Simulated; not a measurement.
**Mg_i (6-fold void) (+2) in a 54-atom cell of MgS (F-43m)**

How does the lattice of MgS (F-43m) respond to Mg_i (6-fold void) at charge +2, and which states lie at the filling edge? The model is a cell of 54 host atoms with 1 Mg put in.

Main program and level: unnamed code; plane-wave PAW DFT, r2SCAN; relaxation and single points of a defect supercell at fixed charge in a uniform background.

### Step 1. Starting point

The cell holds 55 atoms: 28 Mg and 27 S. Its edges and angles: a = 12.014 Å, b = 12.014 Å, c = 12.014 Å, α = 60.0°, β = 60.0°, γ = 60.0°. It derives from MgS (space group F-43m). Nearest the centre at fractional (0.708, 0.208, 0.208): Mg55 at 0.00 Å, S38 at 2.35 Å, Mg39 at 2.35 Å, Mg43 at 2.35 Å, S44 at 2.35 Å, S40 at 2.35 Å, Mg45 at 2.35 Å, S26 at 3.68 Å. The cell carries charge +2.

Structure file:

```xyz
55
Lattice="0.0000 8.4952 8.4952 8.4952 0.0000 8.4952 8.4952 8.4952 0.0000" Properties=species:S:1:pos:R:3 pbc="T T T"
Mg    0.0000    0.0000    0.0000
S     1.4159    1.4159    1.4159
Mg    2.8317    2.8317    0.0000
S     4.2476    4.2476    1.4159
Mg    5.6634    5.6634    0.0000
S     7.0793    7.0793    1.4159
Mg    2.8317    0.0000    2.8317
S     4.2476    1.4159    4.2476
Mg    5.6634    2.8317    2.8317
S     7.0793    4.2476    4.2476
Mg    8.4952    5.6634    2.8317
S     9.9110    7.0793    4.2476
Mg    5.6634    0.0000    5.6634
S     7.0793    1.4159    7.0793
Mg    8.4952    2.8317    5.6634
S     9.9110    4.2476    7.0793
Mg   11.3269    5.6634    5.6634
S    12.7427    7.0793    7.0793
Mg    0.0000    2.8317    2.8317
S     1.4159    4.2476    4.2476
Mg    2.8317    5.6634    2.8317
S     4.2476    7.0793    4.2476
Mg    5.6634    8.4952    2.8317
S     7.0793    9.9110    4.2476
Mg    2.8317    2.8317    5.6634
S     4.2476    4.2476    7.0793
Mg    5.6634    5.6634    5.6634
S     7.0793    7.0793    7.0793
Mg    8.4952    8.4952    5.6634
S     9.9110    9.9110    7.0793
Mg    5.6634    2.8317    8.4952
S     7.0793    4.2476    9.9110
Mg    8.4952    5.6634    8.4952
S     9.9110    7.0793    9.9110
Mg   11.3269    8.4952    8.4952
S    12.7427    9.9110    9.9110
Mg    0.0000    5.6634    5.6634
S     1.4159    7.0793    7.0793
Mg    2.8317    8.4952    5.6634
S     4.2476    9.9110    7.0793
Mg    5.6634   11.3269    5.6634
S     7.0793   12.7427    7.0793
Mg    2.8317    5.6634    8.4952
S     4.2476    7.0793    9.9110
Mg    5.6634    8.4952    8.4952
S     7.0793    9.9110    9.9110
Mg    8.4952   11.3269    8.4952
S     9.9110   12.7427    9.9110
Mg    5.6634    5.6634   11.3269
S     7.0793    7.0793   12.7427
Mg    8.4952    8.4952   11.3269
S     9.9110    9.9110   12.7427
Mg   11.3269   11.3269   11.3269
S    12.7427   12.7427   12.7427
Mg    3.5396    7.7872    7.7872
```

Screening for the image-charge correction: ε∞ = 4.14, ε0 = 6.73, computed on the host (DFPT, PBEsol, on the r2SCAN cell), and a cell off the functional's own equilibrium shifts the ionic part.

The cell's shortest repeat is 12.0 Å.

### Step 2. Geometry, r2SCAN

Random displacements of about 0.05 Å break the site symmetry at the start, so that the relaxation can reach a distorted minimum if there is one. Forces are taken at one point at (¼, ¼, ¼). The cell holds 2 electrons fewer than the neutral one, with a uniform background that keeps it neutral on the whole.

File qp2.relax/input.yaml:

```yaml
crystal:
  lattice:
    - [0.0, 2.83172021, 2.83172021]
    - [2.83172021, 0.0, 2.83172021]
    - [2.83172021, 2.83172021, 0.0]
  atoms:
    - { symbol: Mg, position: [0.0, 0.0, 0.0] }
    - { symbol: S, position: [0.25, 0.25, 0.25] }
  supercell: [3, 3, 3]
  defects:
    - { interstitial: { symbol: Mg, position: [0.708333, 0.208333, 0.208333] } }
total_charge: 2
basis:
  ecutwfc: 500
  xc_grid: 2
hamiltonian:
  xc: r2scan
  pseudopotentials: { kind: paw, paw: { folder: soft_1 } }
kpoints:
  mp_grid: { grid: [1, 1, 1], shift: [0.25, 0.25, 0.25] }
scf:
  occupations: { method: fixed }
  max_iter: 100
output:
  forces: true
  charged_corrections: { epsilon: 4.14, static_epsilon: 6.73 }
relax:
  f_tol: 0.02
  max_steps: 80
  random_displacement: { amplitude: 0.05, seed: 7565 }
checkpoint:
  write: "../qp2.relax.run"
  compress: false
  write_wavefunctions: true
  write_every: 100000
```

Started as:

```bash
> dft run input.yaml --threads 4 --pin off --max-ram 15073MiB --backend cpu --events-out ev --progress --plain --runs-dir out
```

Numbers of over 12 decimals in the logs are rounded to 6 here.

Output:

```text
[... repeated set-up lines and file paths are left out, and long positions are rounded to six places ...]
Engine: dft, aarch64-unknown-linux-gnu
Pseudopotentials: kind: paw
Pseudopotential: Mg, paw, valence charge 10, recommended cutoff 500 eV (meta_gga), soft_1/Mg.paw
Pseudopotential: S, paw, valence charge 6, recommended cutoff 500 eV (meta_gga), soft_1/S.paw
Functional definition: r2SCAN
  parameter k0 = 0.174
  parameter k1 = 0.065
  parameter a1 = 4.9479
  exchange = r2scan_x(k0 = k0, k1 = k1, a1 = a1)
  correlation = r2scan_c
Crystal: 55 atoms, lattice volume = 1226.153 Å³
Basis set: ecut = 500 eV, 30923 PW (Γ), exchange–correlation on 180×180×180 points (8 copies of the dense FFT grid, shifted against one another)
Bands: 275, of which v1, the nominal top of the filled ones, is band 220 counted from 1 (219 counted from 0)
Symmetry: 1 space group operations
k-points: 1
Non-local potential: Mg, projectors of the file, l = 0: 3, l = 1: 2, l = 2: 1
Non-local potential: S, projectors of the file, l = 0: 2, l = 1: 2, l = 2: 1
PAW form: soft (Blöchl's): semilocal exchange-correlation on the pseudo side does not see the compensation charge
PAW frozen core: Mg, regenerated for the run's functional (the file was generated under x = pbe(κ = 0.804, μ = 0.219515), c = pbe(β = 0.066725))
PAW frozen core: S, regenerated for the run's functional (the file was generated under x = pbe(κ = 0.804, μ = 0.219515), c = pbe(β = 0.066725))
PAW one-centre angular grid: Mg, 302 points (default); XC on 224 Gauss nodes
PAW one-centre angular grid: S, 302 points (default); XC on 160 Gauss nodes
Initial density: superposition of atomic densities (chi_scale 0.1, normalization cell, long waves kept (reshape's long-wave potential 0.17 eV rms))
Initial wavefunctions: pseudopotential atomic-orbital guess
Functional: x = r2scan, c = r2scan; τ floored in thin density (d = 2e-4 eV/Å³)
SCF iter   1: F=—  HF=-78488.806770 eV  |F-HF|=—  |Δ(HF+E_count)|=         —  Δρ=4.74e-2  dr2=2.36e1  dr2_τ=4.11e-1  ethr=3.10e-3  ⟨swp⟩=5.0  Hψ=908  notcnv=0  defer=52
preconditioner: auto → Resta (q_TF=auto, 2.300 Å⁻¹)  ε∞=3.1  [insulator: Δε(μ)=2.613 eV  Ē_g=10.680 eV  n_scr=258 (ndim 8)  ℏωp=15.6 eV  f_vac=0.000  ε∞_Penn≈3.1]
SCF iter   2: F=—  HF=-78487.673826 eV  |F-HF|=—  |Δ(HF+E_count)|=    1.13e0  Δρ=2.34e-2  dr2=6.68e0  dr2_τ=1.21e-1  ethr=3.10e-3  ⟨swp⟩=3.0  Hψ=495  notcnv=0  defer=51
SCF iter   3: F=—  HF=-78489.581514 eV  |F-HF|=—  |Δ(HF+E_count)|=    1.91e0  Δρ=4.56e-3  dr2=3.38e-1  dr2_τ=5.99e-3  ethr=1.52e-3  ⟨swp⟩=4.0  Hψ=426  notcnv=0  defer=53
SCF iter   4: F=—  HF=-78489.714094 eV  |F-HF|=—  |Δ(HF+E_count)|=   1.33e-1  Δρ=9.42e-4  dr2=1.07e-2  dr2_τ=3.04e-4  ethr=7.67e-5  ⟨swp⟩=3.0  Hψ=378  notcnv=0  defer=53
SCF iter   5: F=—  HF=-78489.721395 eV  |F-HF|=—  |Δ(HF+E_count)|=   7.30e-3  Δρ=2.07e-4  dr2=5.75e-4  dr2_τ=5.77e-5  ethr=2.43e-6  ⟨swp⟩=3.0  Hψ=451  notcnv=0  defer=53
SCF iter   6: F=—  HF=-78489.722116 eV  |F-HF|=—  |Δ(HF+E_count)|=   7.21e-4  Δρ=4.70e-5  dr2=2.64e-5  dr2_τ=1.40e-6  ethr=1.31e-7  ⟨swp⟩=2.0  Hψ=449  notcnv=0  defer=53
SCF iter   7: F=-78489.722134 eV  HF=-78489.722133 eV  |F-HF|=7.59e-7  |Δ(HF+E_count)|=   1.72e-5  Δρ=9.71e-6  dr2=1.50e-6  dr2_τ=7.36e-8  ethr=2.27e-9  ⟨swp⟩=5.0  Hψ=857  notcnv=0
SCF 1 converged in 7 iterations: F = -78489.722134 eV  dr2 = 1.50e-6
  greatest PAW one-centre occupation: 1.000 electrons in one spin orbital (limit 2), on the Mg atom at site 54 (counted from 0), in its partial waves of l = 0
relax step   1: F+E_penalty+E_count = -78489.72213415 eV  Δ(F+E_penalty+E_count) = +0.000e0 eV  max|allowed force component| = 4.540e0 eV/Å  Δτ_max = 0.0000 Å  (7 SCF iters, dr2 threshold 1.00e-5 eV, accepted)
[... the SCF cycles and remarks between the steps are left out from here to the last step ...]
relax step   2: F+E_penalty+E_count = -78492.37646127 eV  Δ(F+E_penalty+E_count) = -2.654e0 eV  max|allowed force component| = 2.185e0 eV/Å  Δτ_max = 0.1949 Å  (6 SCF iters, dr2 threshold 1.00e-4 eV, accepted)
relax step   3: F+E_penalty+E_count = -78493.19707942 eV  Δ(F+E_penalty+E_count) = -8.206e-1 eV  max|allowed force component| = 4.972e-1 eV/Å  Δτ_max = 0.2000 Å  (6 SCF iters, dr2 threshold 1.00e-4 eV, accepted)
relax step   4: F+E_penalty+E_count = -78493.26482926 eV  Δ(F+E_penalty+E_count) = -6.775e-2 eV  max|allowed force component| = 7.395e-2 eV/Å  Δτ_max = 0.0828 Å  (5 SCF iters, dr2 threshold 1.54e-5 eV, accepted)
relax step   5: F+E_penalty+E_count = -78493.27699090 eV  Δ(F+E_penalty+E_count) = -1.216e-2 eV  max|allowed force component| = 1.507e-1 eV/Å  Δτ_max = 0.0657 Å  (6 SCF iters, accepted)
relax step   6: F+E_penalty+E_count = -78493.34126015 eV  Δ(F+E_penalty+E_count) = -6.427e-2 eV  max|allowed force component| = 3.341e-1 eV/Å  Δτ_max = 0.1464 Å  (5 SCF iters, dr2 threshold 1.42e-6 eV, accepted)
relax step   7: F+E_penalty+E_count = -78493.50665113 eV  Δ(F+E_penalty+E_count) = -1.654e-1 eV  max|allowed force component| = 5.606e-1 eV/Å  Δτ_max = 0.1951 Å  (5 SCF iters, dr2 threshold 1.00e-4 eV, accepted)
relax step   8: F+E_penalty+E_count = -78493.75481025 eV  Δ(F+E_penalty+E_count) = -2.482e-1 eV  max|allowed force component| = 7.030e-1 eV/Å  Δτ_max = 0.1950 Å  (5 SCF iters, dr2 threshold 1.00e-4 eV, accepted)
relax step   9: F+E_penalty+E_count = -78494.04488263 eV  Δ(F+E_penalty+E_count) = -2.901e-1 eV  max|allowed force component| = 6.742e-1 eV/Å  Δτ_max = 0.1950 Å  (5 SCF iters, dr2 threshold 1.00e-4 eV, accepted)
relax step  10: F+E_penalty+E_count = -78494.30601703 eV  Δ(F+E_penalty+E_count) = -2.611e-1 eV  max|allowed force component| = 3.777e-1 eV/Å  Δτ_max = 0.1950 Å  (5 SCF iters, dr2 threshold 1.00e-4 eV, accepted)
relax step  11: F+E_penalty+E_count = -78494.49239794 eV  Δ(F+E_penalty+E_count) = -1.864e-1 eV  max|allowed force component| = 1.278e-1 eV/Å  Δτ_max = 0.2000 Å  (6 SCF iters, dr2 threshold 4.48e-5 eV, accepted)
relax step  12: F+E_penalty+E_count = -78494.52262080 eV  Δ(F+E_penalty+E_count) = -3.022e-2 eV  max|allowed force component| = 8.753e-3 eV/Å  Δτ_max = 0.0977 Å  (6 SCF iters, dr2 threshold 1.87e-6 eV, accepted)
iter 1 solved again at ethr=3.94e-11 eV; its pass at ethr=3.10e-3 eV (dr2=1.74e-7 eV) is discarded
SCF iter   1: F=—  HF=-78494.522621 eV  |F-HF|=—  |Δ(HF+E_count)|=         —  Δρ=4.01e-6  dr2=1.73e-7  dr2_τ=1.00e-8  ethr=3.94e-11  ⟨swp⟩=1.0  Hψ=671  notcnv=0  defer=51
SCF iter   2: F=-78494.522621 eV  HF=-78494.522621 eV  |F-HF|=3.72e-8  |Δ(HF+E_count)|=   4.07e-8  Δρ=2.23e-6  dr2=5.30e-8  dr2_τ=7.00e-10  ethr=2.27e-11  ⟨swp⟩=3.0  Hψ=908  notcnv=0
SCF 13 converged in 2 iterations: F = -78494.522621 eV  dr2 = 5.30e-8
relax step  13: F+E_penalty+E_count = -78494.52262084 eV  Δ(F+E_penalty+E_count) = -3.645e-8 eV  max|allowed force component| = 8.752e-3 eV/Å  Δτ_max = 0.0000 Å  (2 SCF iters, accepted)
NSCF: frozen V_eff on 1 k-points
the band table was solved once a step of the walk had ended and its energy, with any forces and stress, was formed, with the checks that follow a solve (1320 applications of the Hamiltonian). They found nothing against the state; [...]
iter 1 solved again at ethr=1.21e-11 eV; its pass at ethr=3.10e-3 eV (dr2=5.31e-8 eV) is discarded
SCF iter   1: F=—  HF=-78494.522621 eV  |F-HF|=—  |Δ(HF+E_count)|=         —  Δρ=2.23e-6  dr2=5.30e-8  dr2_τ=7.00e-10  ethr=1.21e-11  ⟨swp⟩=1.0  Hψ=766  notcnv=0
SCF iter   2: F=-78494.522621 eV  HF=-78494.522621 eV  |F-HF|=1.75e-8  |Δ(HF+E_count)|=   2.55e-8  Δρ=1.34e-6  dr2=2.18e-8  dr2_τ=2.20e-10  ethr=1.20e-11  ⟨swp⟩=3.0  Hψ=690  notcnv=0
SCF 14 converged in 2 iterations: F = -78494.522621 eV  dr2 = 2.18e-8
NSCF: frozen V_eff on 1 k-points
the band table was solved once a step of the walk had ended and its energy, with any forces and stress, was formed, with the checks that follow a solve (906 applications of the Hamiltonian). They found nothing against the state; [...]
SCF converged after 2 iterations
Free energy (F): -78494.522621 eV
Harris-Foulkes:  -78494.522621 eV  (|F-HF|=1.75e-8)
Internal energy: -78494.522621 eV  (E = F + TS)
E sigma→0 (E₀):  -78494.522621 eV
Fermi energy:    3.019325 eV
--- Per-component energies (eV) ---
  E_band       = -10787.445186
  E_kinetic    = 4833.348643
  E_local      = -55353.778672  (includes V_loc(G=0)·N_el)
  E_nonlocal   = 6383.851607
  E_hartree    = 19267.328898
  E_xc         = -2985.261896
  E_vxc        = -3435.662251  (∫ρ·V_xc dr)
  E_paw        = -25197.875726  (= ΣΔE_a)
  E_vpaw       = -1929.257622  (= ΣTr[D̂ρ^β])
  E_aug_tail   = -0.000567  (compensation charges beyond the density's cutoff)
  E_vtau       = 179.396300  (kinetic-family band-sum trace: ∫τ·v_τ [+ j·A + Jᵃ·Aᵃ] dr)
  E_ewald      = -25438.437381
  E_core_change = -3.697527  (= ΣΔE_core)
  E_smearing   = -0.000000  (= −TS)
  E_closure    = -0.000000  (closes the sum)
  E_deformation_potential = 21.285866  (in the stress; not in F)
  Σ components = -78494.522621   (vs F -78494.522621, Δ=0.00e0)
--- Forces (eV/Å), atoms counted from 1 ---
  atom   1  Mg     0.00053046    -0.00205073    -0.00028144
  atom   2  S     -0.00473539     0.00813883     0.00684033
  [... 19 atoms left out ...]
  atom  22  S      0.00023488     0.00035928     0.00233267
  [... 3 atoms left out ...]
  atom  26  S     -0.00052853     0.00084660     0.00013952
  [... 11 atoms left out ...]
  atom  38  S     -0.00686875     0.00171366     0.00072289
  atom  39  Mg     0.00349638    -0.00394506     0.00601189
  atom  40  S      0.00210168     0.00511556    -0.00110074
  [... 2 atoms left out ...]
  atom  43  Mg     0.00303925     0.00524536    -0.00258014
  atom  44  S      0.00459161    -0.00281417     0.00602065
  atom  45  Mg    -0.00701707    -0.00546926    -0.00476681
  [... 9 atoms left out ...]
  atom  55  Mg    -0.00347956     0.00545828     0.00704984
  max |Σ_I F_I| component: 3.39e-2 eV/Å
--- Charged-cell corrections in eV (Makov–Payne, q = +2.000 e, ε = 6.730) ---
  F (periodic)     = -78494.522621  (uncorrected; the corrections below are reported, never added to it)
  E_corr1          = +1.154759  (monopole, q²α_M/2εL)
  F Makov-Payne    = -78493.367862  (F + E_corr1; no measured alignment; for a localised charge, not one spread in a band: unchecked)
  no potential alignment in this run, which stands beside a crystal: run the host's input off dft write-host-input, and read the two finished runs by dft place-levels (neither reads a slab, a wire or a sheet, whose cell leaves a vacuum)
--- Band table (eV) ---
  k-point 0: bands = ["-74.3012", "-73.8107", "-73.8106", "-73.8106", [... 267 left out ...] "11.1703", "11.1724", "11.2888", "11.3131"]
--- Relaxed structure (13 steps of the walk, 13 accepted, 0 SCFs on fresh bases) ---
  F+E_penalty+E_count = -78494.52262084 eV   max|allowed force component| = 8.752e-3 eV/Å
  atoms:
    - { symbol: Mg, position: [0.008960, -0.012539, -0.010885] }
    - { symbol: S, position: [0.072328, 0.086046, 0.087583] }
    [... 19 atoms left out ...]
    - { symbol: S, position: [0.409563, 0.084753, 0.419705] }
    [... 3 atoms left out ...]
    - { symbol: S, position: [0.409511, 0.418179, 0.086453] }
    [... 11 atoms left out ...]
    - { symbol: S, position: [0.748752, 0.085827, 0.087467] }
    - { symbol: Mg, position: [0.651073, -0.013179, 0.347725] }
    - { symbol: S, position: [0.749203, 0.085867, 0.411220] }
    [... 2 atoms left out ...]
    - { symbol: Mg, position: [0.651015, 0.346072, -0.011494] }
    - { symbol: S, position: [0.749176, 0.409582, 0.087524] }
    - { symbol: Mg, position: [0.651584, 0.346291, 0.347969] }
    [... 9 atoms left out ...]
    - { symbol: Mg, position: [0.829542, 0.166941, 0.168564] }
```

The job ended after 5.2 min (4 threads of Arm Neoverse V1, shared host; peak memory 2.9 GiB).

Step by step:

| step | energy less that of the first step (eV) | largest force component (eV/Å) |
| --- | --- | --- |
| 1 | 0.0000 | 4.5397 |
| 2 | -2.6543 | 2.1846 |
| 3 | -3.4749 | 0.4972 |
| 4 | -3.5427 | 0.0740 |
| 5 | -3.5549 | 0.1507 |
| 6 | -3.6191 | 0.3341 |
| 7 | -3.7845 | 0.5606 |
| 8 | -4.0327 | 0.7030 |
| 9 | -4.3227 | 0.6742 |
| 10 | -4.5839 | 0.3777 |
| 11 | -4.7703 | 0.1278 |
| 12 | -4.8005 | 0.0088 |
| 13 | -4.8005 | 0.0088 |

The atoms that moved most (Å, from the sites as typed, ahead of the random displacement, the mean shift of all atoms taken out):

| atom | dx | dy | dz | length |
| --- | --- | --- | --- | --- |
| Mg55 | -0.691 | 0.690 | 0.690 | 1.195 |
| Mg43 | 0.009 | -0.233 | -0.013 | 0.233 |
| Mg45 | 0.233 | -0.006 | -0.006 | 0.233 |
| Mg39 | 0.009 | -0.012 | -0.233 | 0.233 |
| Mg7 | 0.016 | -0.014 | 0.201 | 0.203 |
| Mg3 | 0.015 | 0.201 | -0.014 | 0.202 |
| Mg1 | -0.200 | -0.018 | -0.019 | 0.202 |
| S2 | 0.058 | -0.060 | -0.059 | 0.102 |

The largest force component ends at 0.0088 eV/Å, within the tolerance of 0.02 eV/Å. The energy fell by 4.80 eV, counted from the randomly displaced start.

Neighbours of Mg55 at the end:

| atom | distance (Å) |
| --- | --- |
| S44 | 2.380 |
| S40 | 2.380 |
| S2 | 2.382 |
| S38 | 2.384 |
| Mg43 | 3.046 |
| Mg39 | 3.046 |
| Mg45 | 3.048 |
| Mg1 | 3.049 |
| Mg3 | 3.051 |
| Mg7 | 3.051 |

[end of part 1 of 2]

[Logs are printed without paths, hosts, clocks, repeated set-up lines and the standing remarks that a program may print on its own settings, such as how far it seeks lower states.]

[Hosts, paths, dates, database ids (printed as entryN), source tags and the programs' standing remarks are cut or masked in the printed files.]

[A defect's name tells the site on which it was built; relaxed atoms can leave that site.]

[For some hosts the program warned that the k-mesh of the response run may be too coarse for force constants and the static dielectric constant; such warnings are not shown here.]
